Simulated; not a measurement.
## Which site? Sn in place of Ge in amorphous Ge (83 atoms)

At which site of amorphous Ge (83 atoms) does Sn in place of Ge cost least, and what about the site decides it?

Program: an electronic-structure code. Level of theory: Kohn-Sham DFT, PBE, PAW (set soft_2), plane waves. Results are calculated unless marked as measured.

## 1. Set-up

The cell holds 83 atoms: 83 Ge. Its edges and angles: a = 12.343 Å, b = 12.343 Å, c = 12.343 Å, α = 90.0°, β = 90.0°, γ = 90.0°. 83 atoms (83 Ge) placed at random at 5.32 g/cm³, melted at 3500 K for 10 ps at fixed volume with the Tersoff potential (Tersoff, Phys. Rev. B 39, 5566 (1989)). Quenched from 3500 K to 300 K at 20 K/ps and fixed volume, annealed at 1000 K for 20 ps, held 5 ps.

Limits known from the start: The quench rate of 20 K/ps is orders of magnitude faster than experiment, which tends to freeze in extra defects. The starting topology of bonds comes from the classical model, and needn't be the one that DFT or experiment would give. Only the Γ point is sampled, in a cell whose shortest periodic width is 12 Å.

## 2. Single point at the start

A single point comes first, to see the forces before anything moves.

input.yaml

```yaml
crystal:
  lattice:
    - [12.3432, 0.0, 0.0]
    - [0.0, 12.3432, 0.0]
    - [0.0, 0.0, 12.3432]
  atoms:
    - { symbol: Ge, position: [0.46952, 0.85535, 0.88402] }
    - { symbol: Ge, position: [0.59599, 0.50985, 0.96466] }
    - { symbol: Ge, position: [0.52304, 0.87575, 0.67657] }
    - { symbol: Ge, position: [0.91468, 0.86375, 0.09886] }
    - { symbol: Ge, position: [0.58712, 0.4116, 0.62377] }
    - { symbol: Ge, position: [0.73432, 0.88299, 0.75938] }
    - { symbol: Ge, position: [0.37902, 0.9828, 0.16138] }
    - { symbol: Ge, position: [0.27005, 0.05695, 0.47964] }
    - { symbol: Ge, position: [0.10166, 0.66274, 0.31224] }
    - { symbol: Ge, position: [0.36465, 0.32444, 0.08691] }
    - { symbol: Ge, position: [0.67516, 0.106, 0.57115] }
    - { symbol: Ge, position: [0.06702, 0.73243, 0.115] }
    - { symbol: Ge, position: [0.88918, 0.66134, 0.87671] }
    - { symbol: Ge, position: [0.92789, 0.50302, 0.6708] }
    - { symbol: Ge, position: [0.25408, 0.2483, 0.50239] }
    - { symbol: Ge, position: [0.55345, 0.2795, 0.13968] }
    - { symbol: Ge, position: [0.26871, 0.1389, 0.09164] }
    - { symbol: Ge, position: [0.8246, 0.18741, 0.04383] }
    - { symbol: Ge, position: [0.17753, 0.88611, 0.77778] }
    - { symbol: Ge, position: [0.40942, 0.49884, 0.00292] }
    - { symbol: Ge, position: [0.51437, 0.23325, 0.59938] }
    - { symbol: Ge, position: [0.82919, 0.13402, 0.46764] }
    - { symbol: Ge, position: [0.39733, 0.74887, 0.56358] }
    - { symbol: Ge, position: [0.74196, 0.26593, 0.35142] }
    - { symbol: Ge, position: [0.74674, 0.08842, 0.76766] }
    - { symbol: Ge, position: [0.40041, 0.81026, 0.37495] }
    - { symbol: Ge, position: [0.43454, 0.01781, 0.35846] }
    - { symbol: Ge, position: [0.27817, 0.58312, 0.88271] }
    - { symbol: Ge, position: [0.84664, 0.5073, 0.16208] }
    - { symbol: Ge, position: [0.38151, 0.65156, 0.14519] }
    - { symbol: Ge, position: [0.58437, 0.53172, 0.30858] }
    - { symbol: Ge, position: [0.32842, 0.98169, 0.66684] }
    - { symbol: Ge, position: [0.11234, 0.99881, 0.3576] }
    - { symbol: Ge, position: [0.85526, 0.5635, 0.49782] }
    - { symbol: Ge, position: [0.81538, 0.25476, 0.85022] }
    - { symbol: Ge, position: [0.12503, 0.32278, 0.84589] }
    - { symbol: Ge, position: [0.8295, 0.84979, 0.28769] }
    - { symbol: Ge, position: [0.66321, 0.80462, 0.39271] }
    - { symbol: Ge, position: [0.20261, 0.77618, 0.59228] }
    - { symbol: Ge, position: [0.06144, 0.52362, 0.46062] }
    - { symbol: Ge, position: [0.9613, 0.32168, 0.72524] }
    - { symbol: Ge, position: [0.65983, 0.45646, 0.14271] }
    - { symbol: Ge, position: [0.67, 0.826, 0.13962] }
    - { symbol: Ge, position: [0.60247, 0.70418, 0.893] }
    - { symbol: Ge, position: [0.89719, 0.6442, 0.30523] }
    - { symbol: Ge, position: [0.70196, 0.44647, 0.45644] }
    - { symbol: Ge, position: [0.05812, 0.29292, 0.24834] }
    - { symbol: Ge, position: [0.62199, 0.14141, 0.02804] }
    - { symbol: Ge, position: [0.93922, 0.05647, 0.70933] }
    - { symbol: Ge, position: [0.92193, 0.96551, 0.42456] }
    - { symbol: Ge, position: [0.53798, 0.71659, 0.26029] }
    - { symbol: Ge, position: [0.56462, 0.1929, 0.30775] }
    - { symbol: Ge, position: [0.86748, 0.31881, 0.1964] }
    - { symbol: Ge, position: [0.00587, 0.76515, 0.75418] }
    - { symbol: Ge, position: [0.97538, 0.04879, 0.0533] }
    - { symbol: Ge, position: [0.26176, 0.55194, 0.27409] }
    - { symbol: Ge, position: [0.76266, 0.54887, 0.76338] }
    - { symbol: Ge, position: [0.97235, 0.57397, 0.02273] }
    - { symbol: Ge, position: [0.26431, 0.31553, 0.69985] }
    - { symbol: Ge, position: [0.41073, 0.4805, 0.39726] }
    - { symbol: Ge, position: [0.43048, 0.29231, 0.42844] }
    - { symbol: Ge, position: [0.57284, 0.1889, 0.84553] }
    - { symbol: Ge, position: [0.61653, 0.6788, 0.67961] }
    - { symbol: Ge, position: [0.13759, 0.47605, 0.97678] }
    - { symbol: Ge, position: [0.22775, 0.15184, 0.89155] }
    - { symbol: Ge, position: [0.44813, 0.55768, 0.59195] }
    - { symbol: Ge, position: [0.25614, 0.80921, 0.10713] }
    - { symbol: Ge, position: [0.58067, 0.95425, 0.48822] }
    - { symbol: Ge, position: [0.28394, 0.79088, 0.90715] }
    - { symbol: Ge, position: [0.07534, 0.03843, 0.86348] }
    - { symbol: Ge, position: [0.2028, 0.8115, 0.39271] }
    - { symbol: Ge, position: [0.97689, 0.21786, 0.56298] }
    - { symbol: Ge, position: [0.085, 0.32764, 0.4331] }
    - { symbol: Ge, position: [0.54363, 0.95511, 0.04636] }
    - { symbol: Ge, position: [0.19594, 0.41445, 0.15358] }
    - { symbol: Ge, position: [0.28252, 0.51712, 0.69642] }
    - { symbol: Ge, position: [0.75813, 0.73311, 0.55141] }
    - { symbol: Ge, position: [0.38539, 0.16129, 0.75585] }
    - { symbol: Ge, position: [0.10698, 0.60761, 0.63936] }
    - { symbol: Ge, position: [0.65258, 0.38231, 0.82132] }
    - { symbol: Ge, position: [0.09847, 0.118, 0.19736] }
    - { symbol: Ge, position: [0.77756, 0.80706, 0.95183] }
    - { symbol: Ge, position: [0.89175, 0.87152, 0.62722] }
kpoints:
  mp_grid: { grid: [1, 1, 1] }
hamiltonian:
  xc: pbe
scf:
  occupations: { method: gaussian, width: 0.05 }
output:
  forces: true
```

Run with:

```bash
$ dft run input.yaml --threads 4 --pin off --max-ram 8192MiB --backend cpu --events-out ev --progress --plain --runs-dir out
```

Numbers of over 12 decimals in the logs are rounded to 6 here.

The program printed:

```text
[...]
Pseudopotentials: kind: paw
Pseudopotential: Ge, paw, valence charge 14, recommended cutoff 420 eV (normal), Ge.paw
[... 5 lines on functional and potentials left out ...]
Crystal: 83 atoms, lattice volume = 1880.543 Å³
Basis set: ecut = 420 eV, 36785 PW (Γ), exchange–correlation on 180×180×180 points (8 copies of the dense FFT grid, shifted against one another)
Bands: 664, of which v1, the nominal top of the filled ones, is band 581 counted from 1 (580 counted from 0)
Symmetry: 1 space group operations
Space group: P1 (ITA 1), of the structure as read, at distance tolerance 1.2e-4 Å
k-points: 1
[... 3 lines on functional and potentials left out ...]
Initial density: superposition of atomic densities (neutral atoms: chi_scale 0, normalization atom), corrected by the library's trained network
Initial wavefunctions: pseudopotential atomic-orbital guess
[...]
SCF iter   1: F=—  HF=-356460.953119 eV  |F-HF|=—  |Δ(HF+E_count)|=         —  Δρ=3.63e-3  dr2=7.69e-1  ethr=1.77e-3  ⟨swp⟩=6.0  Hψ=2349  notcnv=0
preconditioner: auto → LDOS  [metal: Δε(μ)=0.047 eV  Ē_g=21.454 eV  σ=0.050 eV  W_gap=0.49  n_scr=484 (ndim 8)  ℏωp=29.2 eV  f_vac=0.073  D(μ)=40.76/eV (n_scr^D=250)  β→1.0]
[...]
SCF iter  10: F=—  HF=-356460.792933 eV  |F-HF|=—  |Δ(HF+E_count)|=   2.21e-7  Δρ=2.43e-6  dr2=3.08e-7  ethr=1.45e-10  ⟨swp⟩=2.0  Hψ=1175  notcnv=0  defer=71
SCF iter  11: F=-356460.792933 eV  HF=-356460.792933 eV  |F-HF|=4.80e-8  |Δ(HF+E_count)|=   2.51e-8  Δρ=1.14e-6  dr2=6.24e-8  ethr=8.61e-12  ⟨swp⟩=3.0  Hψ=1832  notcnv=0
SCF 1 converged in 11 iterations: F = -356460.792933 eV  dr2 = 6.24e-8
[...]
SCF converged after 11 iterations
Free energy (F): -356460.792933 eV
Harris-Foulkes:  -356460.792933 eV  (|F-HF|=4.80e-8)
Internal energy: -356460.729354 eV  (E = F + TS)
E sigma→0 (E₀):  -356460.761144 eV
Entropy (-TS):   -0.063580 eV (-0.766 meV/atom)
Fermi energy:    8.362731 eV
--- Per-component energies (eV) ---
[...]
Σ components = -356460.792933   (vs F -356460.792933, Δ=0.00e0)
--- Forces (eV/Å), atoms counted from 1 ---
  atom   1  Ge     0.31255666     0.44305079    -0.22785680
  atom   2  Ge     0.62550833     0.49375337    -0.26842205
  atom   3  Ge    -0.61725780     0.18784121    -0.00377785
  atom   4  Ge    -0.08867749     0.26057728     0.13392446
[...]
atom  83  Ge     0.20537577    -0.09817237    -0.92971713
  max |Σ_I F_I| component: 9.54e-6 eV/Å
```

Run time: 52 s. Hardware: 4 threads of Arm Neoverse V1, shared host; peak memory 3.1 GiB; 3.4 min of CPU time.

The r.m.s. force at the start is 0.49 eV/Å.

## 3. Relaxation

With the cell held, the atoms are moved downhill towards a nearby minimum.

input.yaml

```yaml
crystal:
  lattice:
    - [12.3432, 0.0, 0.0]
    - [0.0, 12.3432, 0.0]
    - [0.0, 0.0, 12.3432]
  atoms:
    [... the 83 atom lines of step 2 ...]
kpoints:
  mp_grid: { grid: [1, 1, 1] }
hamiltonian:
  xc: pbe
scf:
  occupations: { method: gaussian, width: 0.05 }
output:
  forces: true
relax:
  f_tol: 0.05
  max_steps: 120
```

The program printed:

```text
[...]
Crystal: 83 atoms, lattice volume = 1880.543 Å³
Basis set: ecut = 420 eV, 36785 PW (Γ), exchange–correlation on 180×180×180 points (8 copies of the dense FFT grid, shifted against one another)
Bands: 698, of which v1, the nominal top of the filled ones, is band 581 counted from 1 (580 counted from 0)
Symmetry: 1 space group operations
[...]
k-points: 1
[...]
SCF iter   1: F=—  HF=-356460.952302 eV  |F-HF|=—  |Δ(HF+E_count)|=         —  Δρ=3.63e-3  dr2=7.69e-1  ethr=1.77e-3  ⟨swp⟩=5.0  Hψ=2293  notcnv=0  defer=67
[...]
SCF iter   6: F=—  HF=-356460.792955 eV  |F-HF|=—  |Δ(HF+E_count)|=   1.32e-4  Δρ=4.80e-5  dr2=1.61e-4  ethr=7.41e-8  ⟨swp⟩=2.0  Hψ=927  notcnv=0  defer=105
SCF iter   7: F=-356460.792907 eV  HF=-356460.792939 eV  |F-HF|=3.18e-5  |Δ(HF+E_count)|=   1.58e-5  Δρ=2.37e-5  dr2=3.79e-5  ethr=5.38e-9  ⟨swp⟩=2.0  Hψ=1845  notcnv=0
SCF 1 converged in 7 iterations: F = -356460.792907 eV  dr2 = 3.79e-5
[...]
relax step   1: F+E_penalty+E_count = -356460.79290703 eV  Δ(F+E_penalty+E_count) = +0.000e0 eV  max|allowed force component| = 1.262e0 eV/Å  Δτ_max = 0.0000 Å  (7 SCF iters, dr2 threshold 6.25e-5 eV, accepted)
[...]
relax step   2: F+E_penalty+E_count = -356463.65852470 eV  Δ(F+E_penalty+E_count) = -2.866e0 eV  max|allowed force component| = 5.584e-1 eV/Å  Δτ_max = 0.1915 Å  (6 SCF iters, dr2 threshold 9.95e-5 eV, accepted)
[...]
relax step   3: F+E_penalty+E_count = -356464.43017790 eV  Δ(F+E_penalty+E_count) = -7.717e-1 eV  max|allowed force component| = 3.495e-1 eV/Å  Δτ_max = 0.1942 Å  (7 SCF iters, dr2 threshold 1.95e-5 eV, accepted)
relax step   4: F+E_penalty+E_count = -356464.73388769 eV  Δ(F+E_penalty+E_count) = -3.037e-1 eV  max|allowed force component| = 2.057e-1 eV/Å  Δτ_max = 0.2000 Å  (6 SCF iters, dr2 threshold 2.39e-5 eV, accepted)
relax step   5: F+E_penalty+E_count = -356464.94902629 eV  Δ(F+E_penalty+E_count) = -2.151e-1 eV  max|allowed force component| = 1.324e-1 eV/Å  Δτ_max = 0.1950 Å  (8 SCF iters, dr2 threshold 1.47e-5 eV, accepted)
relax step   6: F+E_penalty+E_count = -356465.06750943 eV  Δ(F+E_penalty+E_count) = -1.185e-1 eV  max|allowed force component| = 1.860e-1 eV/Å  Δτ_max = 0.1953 Å  (8 SCF iters, dr2 threshold 6.08e-6 eV, accepted)
relax step   7: F+E_penalty+E_count = -356465.16169772 eV  Δ(F+E_penalty+E_count) = -9.419e-2 eV  max|allowed force component| = 1.995e-1 eV/Å  Δτ_max = 0.1315 Å  (7 SCF iters, dr2 threshold 1.43e-5 eV, accepted)
relax step   8: F+E_penalty+E_count = -356465.25809580 eV  Δ(F+E_penalty+E_count) = -9.640e-2 eV  max|allowed force component| = 1.285e-1 eV/Å  Δτ_max = 0.1929 Å  (7 SCF iters, dr2 threshold 3.98e-5 eV, accepted)
relax step   9: F+E_penalty+E_count = -356465.30528075 eV  Δ(F+E_penalty+E_count) = -4.718e-2 eV  max|allowed force component| = 9.260e-2 eV/Å  Δτ_max = 0.0734 Å  (8 SCF iters, dr2 threshold 6.85e-6 eV, accepted)
relax step  10: F+E_penalty+E_count = -356465.34153727 eV  Δ(F+E_penalty+E_count) = -3.626e-2 eV  max|allowed force component| = 7.763e-2 eV/Å  Δτ_max = 0.0765 Å  (9 SCF iters, dr2 threshold 3.56e-6 eV, accepted)
relax step  11: F+E_penalty+E_count = -356465.37371192 eV  Δ(F+E_penalty+E_count) = -3.217e-2 eV  max|allowed force component| = 8.700e-2 eV/Å  Δτ_max = 0.1081 Å  (9 SCF iters, dr2 threshold 3.13e-6 eV, accepted)
relax step  12: F+E_penalty+E_count = -356465.40051281 eV  Δ(F+E_penalty+E_count) = -2.680e-2 eV  max|allowed force component| = 9.982e-2 eV/Å  Δτ_max = 0.1441 Å  (8 SCF iters, dr2 threshold 5.32e-6 eV, accepted)
relax step  13: F+E_penalty+E_count = -356465.42644202 eV  Δ(F+E_penalty+E_count) = -2.593e-2 eV  max|allowed force component| = 9.345e-2 eV/Å  Δτ_max = 0.0867 Å  (7 SCF iters, dr2 threshold 9.96e-6 eV, accepted)
relax step  14: F+E_penalty+E_count = -356465.44933523 eV  Δ(F+E_penalty+E_count) = -2.289e-2 eV  max|allowed force component| = 7.904e-2 eV/Å  Δτ_max = 0.0986 Å  (7 SCF iters, dr2 threshold 7.65e-6 eV, accepted)
relax step  15: F+E_penalty+E_count = -356465.46986251 eV  Δ(F+E_penalty+E_count) = -2.053e-2 eV  max|allowed force component| = 7.540e-2 eV/Å  Δτ_max = 0.0631 Å  (7 SCF iters, dr2 threshold 4.47e-6 eV, accepted)
relax step  16: F+E_penalty+E_count = -356465.50300631 eV  Δ(F+E_penalty+E_count) = -3.314e-2 eV  max|allowed force component| = 1.479e-1 eV/Å  Δτ_max = 0.1968 Å  (8 SCF iters, dr2 threshold 4.07e-6 eV, accepted)
relax step  17: F+E_penalty+E_count = -356465.55059299 eV  Δ(F+E_penalty+E_count) = -4.759e-2 eV  max|allowed force component| = 1.482e-1 eV/Å  Δτ_max = 0.1948 Å  (7 SCF iters, dr2 threshold 1.99e-5 eV, accepted)
relax step  18: F+E_penalty+E_count = -356465.62420681 eV  Δ(F+E_penalty+E_count) = -7.361e-2 eV  max|allowed force component| = 1.393e-1 eV/Å  Δτ_max = 0.1946 Å  (7 SCF iters, dr2 threshold 2.20e-5 eV, accepted)
relax step  19: F+E_penalty+E_count = -356465.69531782 eV  Δ(F+E_penalty+E_count) = -7.111e-2 eV  max|allowed force component| = 8.351e-2 eV/Å  Δτ_max = 0.1957 Å  (7 SCF iters, dr2 threshold 1.71e-5 eV, accepted)
relax step  20: F+E_penalty+E_count = -356465.73970763 eV  Δ(F+E_penalty+E_count) = -4.439e-2 eV  max|allowed force component| = 1.276e-1 eV/Å  Δτ_max = 0.1992 Å  (10 SCF iters, dr2 threshold 2.51e-6 eV, accepted)
relax step  21: F+E_penalty+E_count = -356465.75598970 eV  Δ(F+E_penalty+E_count) = -1.628e-2 eV  max|allowed force component| = 1.468e-1 eV/Å  Δτ_max = 0.0812 Å  (7 SCF iters, dr2 threshold 5.86e-6 eV, accepted)
relax step  22: F+E_penalty+E_count = -356465.78260248 eV  Δ(F+E_penalty+E_count) = -2.661e-2 eV  max|allowed force component| = 8.411e-2 eV/Å  Δτ_max = 0.0926 Å  (7 SCF iters, dr2 threshold 2.16e-5 eV, accepted)
relax step  23: F+E_penalty+E_count = -356465.79876410 eV  Δ(F+E_penalty+E_count) = -1.616e-2 eV  max|allowed force component| = 6.924e-2 eV/Å  Δτ_max = 0.0658 Å  (11 SCF iters, accepted)
relax step  24: F+E_penalty+E_count = -356465.81968395 eV  Δ(F+E_penalty+E_count) = -2.092e-2 eV  max|allowed force component| = 7.740e-2 eV/Å  Δτ_max = 0.1050 Å  (11 SCF iters, accepted)
relax step  25: F+E_penalty+E_count = -356465.84042915 eV  Δ(F+E_penalty+E_count) = -2.075e-2 eV  max|allowed force component| = 2.204e-1 eV/Å  Δτ_max = 0.1935 Å  (8 SCF iters, dr2 threshold 4.06e-6 eV, accepted)
relax step  26: F+E_penalty+E_count = -356465.86436612 eV  Δ(F+E_penalty+E_count) = -2.394e-2 eV  max|allowed force component| = 1.409e-1 eV/Å  Δτ_max = 0.0681 Å  (6 SCF iters, dr2 threshold 4.86e-5 eV, accepted)
relax step  27: F+E_penalty+E_count = -356465.89264332 eV  Δ(F+E_penalty+E_count) = -2.828e-2 eV  max|allowed force component| = 6.830e-2 eV/Å  Δτ_max = 0.1150 Å  (7 SCF iters, dr2 threshold 8.13e-6 eV, accepted)
relax step  28: F+E_penalty+E_count = -356465.90755919 eV  Δ(F+E_penalty+E_count) = -1.492e-2 eV  max|allowed force component| = 8.042e-2 eV/Å  Δτ_max = 0.0835 Å  (11 SCF iters, accepted)
[...]
relax step  29: F+E_penalty+E_count = -356465.91445987 eV  Δ(F+E_penalty+E_count) = -6.901e-3 eV  max|allowed force component| = 3.157e-2 eV/Å  Δτ_max = 0.0289 Å  (10 SCF iters, accepted)
SCF converged after 10 iterations
Free energy (F): -356465.914460 eV
[...]
Internal energy: -356465.914439 eV  (E = F + TS)
E sigma→0 (E₀):  -356465.914450 eV
Entropy (-TS):   -0.000021 eV (-0.000 meV/atom)
Fermi energy:    8.269996 eV
[...]
Σ components = -356465.914460   (vs F -356465.914460, Δ=0.00e0)
--- Forces (eV/Å), atoms counted from 1 ---
  atom   1  Ge    -0.00585179    -0.00591507    -0.00608710
  atom   2  Ge     0.00630429    -0.00435543    -0.00563214
  atom   3  Ge     0.00507181    -0.00256259    -0.00479346
  atom   4  Ge     0.00064374     0.00585172    -0.01253492
[...]
atom  83  Ge    -0.00733352    -0.01458203    -0.01197878
  max |Σ_I F_I| component: 9.02e-6 eV/Å
--- Relaxed structure (29 steps of the walk, 29 accepted, 0 SCFs on fresh bases) ---
  F+E_penalty+E_count = -356465.91445987 eV   max|allowed force component| = 3.157e-2 eV/Å
  atoms:
    - { symbol: Ge, position: [0.494556, 0.864358, 0.877059] }
    - { symbol: Ge, position: [0.594570, 0.516525, 0.950835] }
    - { symbol: Ge, position: [0.466666, 0.910898, 0.677497] }
    - { symbol: Ge, position: [0.913067, 0.866317, 0.095992] }
[...]
- { symbol: Ge, position: [0.895927, 0.855511, 0.595751] }
```

Wall time 18 min (4 threads); peak memory 3.2 GiB; 70 min of CPU time.

The relaxation converged after 29 steps, 5.12 eV below its start, with a largest force component of 0.032 eV/Å.

(Part 1 of 2 ends here.)

[Logs are printed without paths, hosts, clocks, repeated set-up lines and the standing remarks that a program may print on its own settings, such as how far it seeks lower states.]

[Hosts, paths, dates, database ids (printed as entryN), source tags and the programs' standing remarks are cut or masked in the printed files.]
